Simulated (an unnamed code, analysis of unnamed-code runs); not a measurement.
# MgS2O7 (P-1), nudged elastic band: V_O hop (2.4 Å) (q = 0), part 2 of 4

Wanted: path and barrier of a jump of O in MgS2O7 (P-1) at charge 0. The case: V_O hop (2.4 Å), in a cell of 40 host atoms with 1 O taken out.

unnamed code; plane-wave PAW DFT, r2SCAN; nudged elastic band between two relaxed defect structures.

So far: The starting structure; Relaxation of the start point, charge 0.

## (3) Relaxation of the end point, charge 0

Level of this step: plane-wave PAW DFT, r2SCAN; relaxation of all atoms of a defect supercell (unnamed code).

The end point is relaxed in the same cell and settings, so that the two energies compare.

q0.end/input.yaml reads:

```yaml
crystal:
  lattice:
    - [2.98231534, 6.71506141, 0.00484048]
    - [-6.84051911, 6.70243075, -0.00247498]
    - [-0.68096731, -0.56105045, 8.19086911]
  atoms:
    - { symbol: Mg, position: [0.25, 0.25, 0.0] }
    - { symbol: Mg, position: [0.75, 0.75, 0.0] }
    - { symbol: Mg, position: [0.25, 0.75, 0.5] }
[... 4 atom lines left out ...]
    - { symbol: S, position: [0.9265131, 0.43048291, 0.23373635] }
[... 2 atom lines left out ...]
    - { symbol: S, position: [0.30952284, 0.44090306, 0.31105917] }
[... 4 atom lines left out ...]
    - { symbol: O, position: [0.85512908, 0.58720749, 0.1849953] }
    - { symbol: O, position: [0.01027664, 0.66871573, 0.89727027] }
[... 2 atom lines left out ...]
    - { symbol: O, position: [0.98972336, 0.33128427, 0.10272973] }
[... 3 atom lines left out ...]
    - { symbol: O, position: [0.80183171, 0.390447, 0.33524771] }
[... 2 atom lines left out ...]
    - { symbol: O, position: [0.12068697, 0.40355109, 0.36223842] }
[... 2 atom lines left out ...]
    - { symbol: O, position: [0.54334923, 0.64608129, 0.56304172] }
    - { symbol: O, position: [0.45665077, 0.35391871, 0.43695828] }
[... 6 atom lines left out ...]
    - { symbol: O, position: [0.25908, 0.599079, 0.321171] }
    - { symbol: O, position: [0.83788461, 0.89141143, 0.14698138] }
basis:
  ecutwfc: 500
  xc_grid: 2
hamiltonian:
  xc: r2scan
kpoints:
  mp_grid: { grid: [1, 1, 1] }
scf:
  occupations: { method: fixed }
  max_iter: 80
output:
  forces: true
relax:
  f_tol: 0.02
  max_steps: 70
  random_displacement: { amplitude: 0.03, seed: 5808 }
```

Command:

```sh
dft run input.yaml --threads 4 --pin off --max-ram 7536MiB --backend cpu --events-out ev --progress --plain --runs-dir out
```

Numbers of over 12 decimals in the logs are rounded to 6 here.

What it wrote:

```text
[...]
Crystal: 39 atoms, lattice volume = 540.017 Å³
Basis set: ecut = 500 eV, 13683 PW (Γ), exchange–correlation on 108×144×128 points (8 copies of the dense FFT grid, shifted against one another)
Bands: 164, of which v1, the nominal top of the filled ones, is band 125 counted from 1 (124 counted from 0)
Symmetry: 1 space group operations
k-points: 1
[...]
SCF iter   1: F=—  HF=-30300.577759 eV  |F-HF|=—  |Δ(HF+E_count)|=         —  Δρ=9.65e-3  dr2=5.78e-1  dr2_τ=4.28e0  ethr=1.77e-3  ⟨swp⟩=5.0  Hψ=585  notcnv=0  defer=36
[...]
SCF iter   7: F=-30301.155716 eV  HF=-30301.155712 eV  |F-HF|=4.15e-6  |Δ(HF+E_count)|=   1.49e-5  Δρ=2.39e-5  dr2=3.94e-6  dr2_τ=2.81e-7  ethr=4.00e-9  ⟨swp⟩=5.0  Hψ=523  notcnv=0
SCF 1 converged in 7 iterations: F = -30301.155716 eV  dr2 = 3.94e-6
[...]
- { symbol: S, position: [0.571495, 0.070585, 0.770751] }
    - { symbol: S, position: [0.424389, 0.931851, 0.230523] }
    - { symbol: S, position: [0.926935, 0.431384, 0.238742] }
    - { symbol: S, position: [0.192076, 0.056083, 0.678411] }
    - { symbol: S, position: [0.699019, 0.559089, 0.686587] }
    - { symbol: S, position: [0.325824, 0.434184, 0.308616] }
    - { symbol: S, position: [0.808166, 0.937775, 0.314419] }
    - { symbol: O, position: [0.155465, 0.416149, 0.826063] }
    - { symbol: O, position: [0.644406, 0.913519, 0.816820] }
    - { symbol: O, position: [0.353976, 0.090056, 0.185273] }
    - { symbol: O, position: [0.847468, 0.588940, 0.188381] }
    - { symbol: O, position: [0.011869, 0.672008, 0.902650] }
    - { symbol: O, position: [0.499870, 0.167445, 0.902385] }
    - { symbol: O, position: [0.487058, 0.836395, 0.096683] }
    - { symbol: O, position: [0.999772, 0.338575, 0.102350] }
[...]
- { symbol: O, position: [0.152791, 0.104073, 0.842085] }
    - { symbol: O, position: [0.665514, 0.608106, 0.850230] }
    - { symbol: O, position: [0.267670, 0.596570, 0.318598] }
    - { symbol: O, position: [0.837433, 0.891270, 0.149452] }
[key lines of the parts left out:]
SCF converged after 7 iterations
Free energy (F): -30302.407332 eV
Fermi energy:    1.606464 eV
```

Elapsed: 45 s, on 4 threads of Arm Neoverse V2, shared host; peak memory 0.76 GiB; 2.8 min of CPU time.

The steps of the relaxation:

| step | energy less that of the first step (eV) | largest force component (eV/Å) |
| --- | --- | --- |
| 1 | 0.0000 | 5.3808 |
| 2 | -0.6453 | 2.9224 |
| 3 | -1.0994 | 0.7350 |
| 4 | -1.1859 | 0.5520 |
| 5 | -1.2293 | 0.3543 |
| 6 | -1.2410 | 0.1508 |
| 7 | -1.2472 | 0.1030 |
| 8 | -1.2492 | 0.0670 |
| 9 | -1.2510 | 0.0418 |
| 10 | -1.2514 | 0.0481 |
| 11 | -1.2513 | 0.0345 |
| 12 | -1.2514 | 0.0481 |
| 13 | -1.2513 | 0.0345 |
| 14 | -1.2516 | 0.0286 |
| 15 | -1.2516 | 0.0080 |

Relaxation steps 11, 13 were tried and not accepted.

The atoms that moved most (Å, from the sites as typed, ahead of the random displacement, the mean shift of all atoms taken out):

| atom | dx | dy | dz | length |
| --- | --- | --- | --- | --- |
| Mg1 | 0.025 | -0.187 | -0.079 | 0.205 |
| O24 | -0.001 | -0.123 | -0.144 | 0.190 |
| O27 | -0.082 | -0.116 | 0.063 | 0.156 |
| O31 | -0.023 | -0.033 | 0.133 | 0.138 |
| O13 | -0.004 | 0.087 | 0.091 | 0.126 |
| O36 | 0.005 | -0.087 | -0.089 | 0.125 |
| O20 | -0.025 | 0.116 | -0.003 | 0.119 |
| O22 | -0.057 | 0.030 | 0.096 | 0.115 |

Neighbours of O38 at the end:

| atom | distance (Å) |
| --- | --- |
| S11 | 1.467 |
| Mg3 | 2.037 |
| O31 | 2.437 |
| O27 | 2.577 |
| O23 | 2.895 |
| O30 | 2.914 |
| O32 | 2.959 |
| O21 | 3.008 |

This step gave:

| Quantity | Value |
| --- | --- |
| free energy | -30302.4073 eV |
| largest move from the ideal geometry of this structure, a common shift of the far atoms taken out | 0.1991 Å |

The relaxation gained 1.252 eV and ended with a largest force component of 0.0080 eV/Å. The end lies 0.045 eV below the start.

(Part 2 of 4 ends here.)

[Logs are printed without paths, hosts, clocks, repeated set-up lines and the standing remarks that a program may print on its own settings, such as how far it seeks lower states.]

[Hosts, paths, dates, database ids (printed as entryN), source tags and the programs' standing remarks are cut or masked in the printed files.]
